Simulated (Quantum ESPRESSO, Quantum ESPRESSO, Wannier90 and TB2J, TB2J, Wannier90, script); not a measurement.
**TB2J couplings of Co against self-consistent energies**

How well do couplings taken about one state of Co predict the energy of another order?

Main program and level: Quantum ESPRESSO, Wannier90 and TB2J; PBE, plane waves, collinear spins.

### 1. Starting point

It takes space group P6_3/mmc (No. 194, hexagonal). The conventional cell has a = 2.507 Å, b = 2.507 Å, c = 4.070 Å, α = 90.00°, β = 90.00°, γ = 120.00°. Nearest to Co lie 12 Co at 2.50 to 2.51 Å.

The cell is taken from the Crystallography Open Database. 

### 2. Self-consistent run

Isotropic couplings come from the two spin channels of a collinear state, so this run has no spin–orbit coupling. It also sets the energy scale for the windows.

Starting order: parallel moments.

Input file scf.in:

```
&control
  calculation = 'scf', prefix = 'w', outdir = './tmp', pseudo_dir = './pseudo'
/
&system
  ibrav = 0, nat = 2, ntyp = 1
  ecutwfc = 82
  occupations = 'smearing', smearing = 'fd', degauss = 0.003675
  nbnd = 29
  nspin = 2
  starting_magnetization(1) = 0.176
/
&electrons
  conv_thr = 1e-09, mixing_beta = 0.4, mixing_mode = 'plain', electron_maxstep = 100
/
CELL_PARAMETERS angstrom
 2.50740000 0.00000000 0.00000000
 -1.25370000 2.17147210 0.00000000
 0.00000000 0.00000000 4.06990000
ATOMIC_SPECIES
 Co 1.0 Co.upf
ATOMIC_POSITIONS crystal
 Co 0.33333333 0.66666667 0.25000000
 Co 0.66666667 0.33333333 0.75000000
K_POINTS automatic
 10 10 5 0 0 0
```

Launch:

```
> OMP_NUM_THREADS=1 mpirun -n 4 pw.x -nk 4 -in scf.in > scf.out
```

Numbers of over 12 decimals in the logs are rounded to 6 here.

Output:

```text
[excerpt: banner, timings and solver notes left out]
Program PWSCF v.7.5 starts
     bravais-lattice index     =            0
     lattice parameter (alat)  =       4.7383  a.u.
     unit-cell volume          =     149.5403 (a.u.)^3
     number of atoms/cell      =            2
     number of atomic types    =            1
     number of electrons       =        34.00
     number of Kohn-Sham states=           29
     kinetic-energy cutoff     =      82.0000  Ry
     charge density cutoff     =     328.0000  Ry
     scf convergence threshold =      1.0E-09
     mixing beta               =       0.4000
     number of iterations used =            8  plain     mixing
     Exchange-correlation= PBE
                           (   1   4   3   4   0   0   0)
     celldm(1)=   4.738299  celldm(2)=   0.000000  celldm(3)=   0.000000
     celldm(4)=   0.000000  celldm(5)=   0.000000  celldm(6)=   0.000000
     crystal axes: (cart. coord. in units of alat)
               a(1) = (   1.000000   0.000000   0.000000 )
               a(2) = (  -0.500000   0.866025   0.000000 )
               a(3) = (   0.000000   0.000000   1.623155 )
     reciprocal axes: (cart. coord. in units 2 pi/alat)
               b(1) = (  1.000000  0.577350 -0.000000 )
               b(2) = (  0.000000  1.154701  0.000000 )
               b(3) = (  0.000000 -0.000000  0.616084 )
     PseudoPot. # 1 for Co read from file:
     ./pseudo/Co.upf
     Pseudo is Norm-conserving + core correction, Zval = 17.0
     Generated using ONCVPSP code by D. R. Hamann
     atomic species   valence    mass     pseudopotential
     Co               17.00     1.00000     Co( 1.00)
     Starting magnetic structure
     atomic species   magnetization
     Co              0.176
     24 Sym. Ops., with inversion, found (12 have fractional translation)
   Cartesian axes
     site n.     atom                  positions (alat units)
         1        Co     tau(   1) = (  -0.0000000   0.5773503   0.4057889  )
         2        Co     tau(   2) = (   0.5000000   0.2886751   1.2173666  )
     number of k points=    42  Fermi-Dirac smearing, width (Ry)=  0.0037
                       cart. coord. in units 2pi/alat
        k(    1) = (   0.0000000   0.0000000   0.0000000), wk =   0.0020000
        k(    2) = (   0.0000000   0.0000000   0.1232168), wk =   0.0040000
        k(    3) = (   0.0000000   0.0000000   0.2464336), wk =   0.0040000
        k(    4) = (   0.0000000   0.1154701   0.0000000), wk =   0.0120000
        k(    5) = (   0.0000000   0.1154701   0.1232168), wk =   0.0240000
[... cut ...]
          k = 0.2000 0.5774 0.2464 (  1880 PWs)   bands (ev):
   -75.4188 -75.4154 -38.7890 -38.7751 -38.6694 -38.6434 -38.5841 -38.5687
    15.3531  15.6122  16.4603  16.8629  17.0168  17.5579  18.6170  18.9526
    19.7801  19.9610  22.8583  23.3060  26.9742  27.0829  30.2382  31.9219
    38.1204  38.9470  43.8131  43.9149  45.1462
          k = 0.3000 0.5196 0.0000 (  1885 PWs)   bands (ev):
   -75.4195 -75.4127 -38.7446 -38.7063 -38.6799 -38.6618 -38.6330 -38.6205
    15.6920  15.8307  16.0401  16.0817  17.3671  17.5433  18.3951  19.4824
    19.8285  19.8318  22.7574  25.2969  25.3425  30.4407  30.5516  33.1641
    34.0907  34.6231  35.4222  50.8649  52.8380
          k = 0.3000 0.5196 0.1232 (  1873 PWs)   bands (ev):
   -75.4188 -75.4133 -38.7450 -38.7399 -38.7019 -38.6479 -38.6166 -38.5935
    15.7755  15.8288  16.1368  16.2502  17.3444  17.3472  18.3823  19.4519
    19.5696  19.8978  23.0175  25.1751  25.7195  28.5132  30.5669  31.3256
    34.8914  37.3737  37.8924  48.3888  50.7183
          k = 0.3000 0.5196 0.2464 (  1878 PWs)   bands (ev):
   -75.4171 -75.4150 -38.7668 -38.7632 -38.6955 -38.6693 -38.5796 -38.5708
    15.8777  15.8810  16.3849  16.6138  16.9878  17.1786  18.4536  18.8303
    19.7572  19.9208  23.6067  24.4811  26.7274  27.7111  29.0575  29.4927
    38.4593  40.9123  41.1791  44.1773  46.4311
     the Fermi energy is    18.7221 ev
!    total energy              =    -612.14404517 Ry
     estimated scf accuracy    <          1.1E-10 Ry
     smearing contrib. (-TS)   =      -0.00109920 Ry
     internal energy E=F+TS    =    -612.14294597 Ry
     The total energy is F=E-TS. E is the sum of the following terms:
     one-electron contribution =    -255.70932226 Ry
     hartree contribution      =     151.94141813 Ry
     xc contribution           =    -112.12368193 Ry
     ewald contribution        =    -396.25135990 Ry
     total magnetization       =     3.38 Bohr mag/cell
     absolute magnetization    =     3.74 Bohr mag/cell
     convergence has been achieved in  10 iterations
     XML data file, charge density, pseudopotentials, collected wavefunctions
     Called by init_run:
     Called by electrons:
     Called by c_bands:
     Called by *egterg:
     Called by h_psi:
                                        0.00s GPU  (     775 calls)
     General routines
     Parallel routines
=------------------------------------------------------------------------------=
   JOB DONE.
=------------------------------------------------------------------------------=
=------------------------------------------------------------------------------=
   JOB DONE.
=------------------------------------------------------------------------------=
```

The job ended after 15 s (4 MPI ranks of Arm Neoverse V2, shared host; 59 s of CPU time).

Numbers from this step:

* Fermi energy: 18.72 eV
* magnetization: 3.38 μB
* absolute magnetization: 3.74 μB

Spin moment in the sphere by atom:

```
atom  spin moment in the sphere (μB)
 Co1                            1.77
 Co2                            1.77
```

The run ends ferromagnetic, in the typed pattern.

### 3. Non-self-consistent run

This interface needs every point of a uniform mesh, without symmetry, and many empty states for the outer window.

Input file nscf.in:

```
&control
  calculation = 'nscf', prefix = 'w', outdir = './tmp', pseudo_dir = './pseudo', verbosity = 'low'
/
&system
  ibrav = 0, nat = 2, ntyp = 1
  ecutwfc = 82
  occupations = 'smearing', smearing = 'fd', degauss = 0.003675
  nbnd = 46
  nspin = 2
  starting_magnetization(1) = 0.176
  nosym = .true., noinv = .true.
/
&electrons
  conv_thr = 1e-09, mixing_beta = 0.4, mixing_mode = 'plain', electron_maxstep = 100, diago_full_acc = .true.
/
CELL_PARAMETERS angstrom
 2.50740000 0.00000000 0.00000000
 -1.25370000 2.17147210 0.00000000
 0.00000000 0.00000000 4.06990000
ATOMIC_SPECIES
 Co 1.0 Co.upf
ATOMIC_POSITIONS crystal
 Co 0.33333333 0.66666667 0.25000000
 Co 0.66666667 0.33333333 0.75000000
K_POINTS crystal
144
 0.0000000000 0.0000000000 0.0000000000 0.00694444
 0.0000000000 0.0000000000 0.2500000000 0.00694444
 0.0000000000 0.0000000000 0.5000000000 0.00694444
 ... (the rest of the uniform mesh)
```

Launch:

```
> OMP_NUM_THREADS=1 mpirun -n 4 pw.x -nk 4 -in nscf.in > nscf.out
```

Output:

```text
[excerpt: banner, timings and solver notes left out]
[banner, memory and clock lines left out]
     bravais-lattice index     =            0
     lattice parameter (alat)  =       4.7383  a.u.
     unit-cell volume          =     149.5403 (a.u.)^3
     number of atoms/cell      =            2
     number of atomic types    =            1
     number of electrons       =        34.00
     number of Kohn-Sham states=           46
     kinetic-energy cutoff     =      82.0000  Ry
     charge density cutoff     =     328.0000  Ry
[...]
new r_m :   0.4108 (alat units)  1.9467 (a.u.) for type    1
     The potential is recalculated from file :
     ./tmp/w.save/charge-density
     Starting wfcs are   20 randomized atomic wfcs +   26 random wfcs
     Band Structure Calculation
     End of band structure calculation
     Number of k-points >= 100: set verbosity='high' to print the bands.
     the Fermi energy is    18.7166 ev
     (compare with:    18.7221 eV, computed in scf)
     XML data file, pseudopotentials, collected wavefunctions
                                        0.00s GPU  (    2326 calls)
                                        0.00s GPU  (    2326 calls)
```

It took 54 s on 4 MPI ranks; 3.6 min of CPU time.

### 4. The interface to Wannier90, spin up

Overlaps and projections are written for Wannier90; the same call with spin_component = 'down' serves the other channel.

Input file pw2wan.in:

```
&inputpp
  outdir = './tmp', prefix = 'w', seedname = 'w_up'
  write_mmn = .true., write_amn = .true., spin_component = 'up'
/
```

Launch:

```
> OMP_NUM_THREADS=1 mpirun -n 4 pw2wannier90.x -in pw2wan.in > pw2wannier90_up.out
```

Output:

```text
[excerpt: banner, timings and solver notes left out]
[banner, memory and clock lines left out]
     Reading nscf_save data
     ./tmp/w.save/
     IMPORTANT: XC functional enforced from input :
     Exchange-correlation= PBE
                           (   1   4   3   4   0   0   0)
     Any further DFT definition will be discarded
     Please, verify this is what you really want
     Reading collected, re-writing distributed wavefunctions
      Spin CASE ( up )
  Wannier mode is: standalone
  -----------------
  *** Reading nnkp
  -----------------
[...]
[... cut ...]
    0.500005    0.288672    1.217367  2  4  1    1.000000
    0.500005    0.288672    1.217367  2  5  1    1.000000
  Reading data about k-point neighbours
  All neighbours are found
  Opening pp-files
  *** Compute  A projections
  Number of local k points =      288
  AMN calculated
  ---------------
  *** Compute  M
  ---------------
  Number of local k points =      288
  MMN calculated
  *** Orbital terms are not computed
  *** SHC terms are not computed
  ----------------
  *** Write bands
  ----------------
  *** Plot info is not printed
  *** Parity info is not printed
  ------------
  *** Stop pp
  ------------
     Internal routines:
     Internal routines:
```

Elapsed: 16 s, on 4 MPI ranks; 64 s of CPU time.

### 5. Wannier90, spin up

The subspace is chosen for smoothness across the zone with the frozen states kept; with no localisation steps the functions are the projections of the trial orbitals on that subspace.

Input file w_up.win:

```
num_wann = 18
num_bands = 38
exclude_bands = 1-8
dis_win_max = 65.7
dis_froz_max = 21.72
dis_num_iter = 200
dis_conv_tol = 1e-7
dis_mix_ratio = 0.8
num_iter = 0
conv_tol = 1e-6
conv_window = 4
num_print_cycles = 50
guiding_centres = true
write_hr = true
write_xyz = true
begin projections
f=0.333333,0.666667,0.250000:s;p;d
f=0.666667,0.333333,0.750000:s;p;d
end projections
begin unit_cell_cart
ang
 2.50740000 0.00000000 0.00000000
 -1.25370000 2.17147210 0.00000000
 0.00000000 0.00000000 4.06990000
end unit_cell_cart
begin atoms_frac
Co 0.33333333 0.66666667 0.25000000
Co 0.66666667 0.33333333 0.75000000
end atoms_frac
mp_grid = 6 6 4
begin kpoints
 0.0000000000 0.0000000000 0.0000000000
 0.0000000000 0.0000000000 0.2500000000
 0.0000000000 0.0000000000 0.5000000000
 ... (the rest of the uniform mesh)
end kpoints
```

Launch:

```
> OMP_NUM_THREADS=1 mpirun -n 4 wannier90.x w_up > wannier90_up.out
```

Output:

```text
[excerpt: banners, tables of k-points and intermediate centres left out]
                                    SYSTEM
                                    ------
                              Lattice Vectors (Ang)
                    a_1     2.507400   0.000000   0.000000
                    a_2    -1.253700   2.171472   0.000000
                    a_3     0.000000   0.000000   4.069900
                   Unit Cell Volume:      22.15958  (Ang^3)
                        Reciprocal-Space Vectors (Ang^-1)
                    b_1     2.505857   1.446757  -0.000000
[...]
 All done: wannier90 exiting
```

Numbers from this step:

```
gauge-invariant spread : 9.925 Å²
diagonal spread        : 0.007051 Å²
off-diagonal spread    : 8.630 Å²
total spread           : 18.56 Å²
```

### 6. Wannier90, spin down

w_dn.win is the same file as w_up.win; the overlaps are those of the other spin channel.

Launch:

```
> OMP_NUM_THREADS=1 mpirun -n 4 wannier90.x w_dn > wannier90_dn.out
```

Output:

```text
[excerpt: banners, tables of k-points and intermediate centres left out]
                                    SYSTEM
                                    ------
                              Lattice Vectors (Ang)
                    a_1     2.507400   0.000000   0.000000
                    a_2    -1.253700   2.171472   0.000000
                    a_3     0.000000   0.000000   4.069900
                   Unit Cell Volume:      22.15958  (Ang^3)
                        Reciprocal-Space Vectors (Ang^-1)
                    b_1     2.505857   1.446757  -0.000000
[...]
 All done: wannier90 exiting
```

Read from the output:

- gauge-invariant spread: 10.15 Å²
- diagonal spread: 0.007206 Å²
- off-diagonal spread: 8.787 Å²
- total spread: 18.94 Å²

### 7. Couplings by TB2J, mesh 11×11×7

TB2J builds Green's functions from the two spin models and rotates the on-site exchange splitting of each magnetic atom.

Launch:

```
> OMP_NUM_THREADS=1 wann2J.py --posfile POSCAR --efermi 18.7221 --kmesh 11 11 7 --elements Co --prefix_up w_up --prefix_down w_dn --emin -10.1 --nz 60 --rcut 8 --np 1 --output_path TB2J_results > tb2j.out
```

Output:

```text
TB2J version 0.9.22
Copyright (C) 2018-2026  TB2J group.
This software is distributed with the 2-Clause BSD License, without any warranty. For more details, see the LICENSE file delivered with this software.
Reading atomic structure from file ./POSCAR.
Reading Wannier90 hamiltonian: spin up.
Reading Wannier90 hamiltonian: spin down.
Starting to calculate exchange.
Using CPU for calculation.
starting to prepare eigenvalues and eigenvectors for 847 k-points...
Finished preparing eigenvalues and eigenvectors.
starting to prepare eigenvalues and eigenvectors for 847 k-points...
Finished preparing eigenvalues and eigenvectors.
A gap is found at -9.951096, set emin to it.
Green's function Calculation started.
All calculation finished. The results are in TB2J_results directory.
```

The first shells (meV; mean, least and largest); the sums below use all pairs:

```
 pair  distance (Å)  pairs    mean   least  largest
Co-Co         2.497     12    11.6    11.6     11.6
Co-Co         2.507     12    9.84    9.82     9.86
Co-Co         3.539     12    1.62    1.60     1.63
Co-Co         4.070      4    2.94    2.94     2.94
Co-Co         4.337     24   0.762   0.748    0.773
Co-Co         4.343     12   0.701   0.701    0.703
Co-Co         4.780     24  -0.338  -0.344   -0.326
Co-Co         5.015     12  -0.736  -0.758   -0.699
```

(Continued in part 2 of 2.)

[Logs and program files are shortened in this print: banners, set-up blocks, solver, clock and traceback lines can be left out without a mark of their own.]

[Logs are printed without paths, hosts, clocks, repeated set-up lines and the standing remarks that a program may print on its own settings, such as how far it seeks lower states.]

[Hosts, paths, dates, database ids (printed as entryN), source tags and the programs' standing remarks are cut or masked in the printed files.]

[Where a cell is said to come from a database of computed structures, the database is the Materials Project.]

[Lattice constants of own cells that a recipe calls measured were typed without a cited source.]
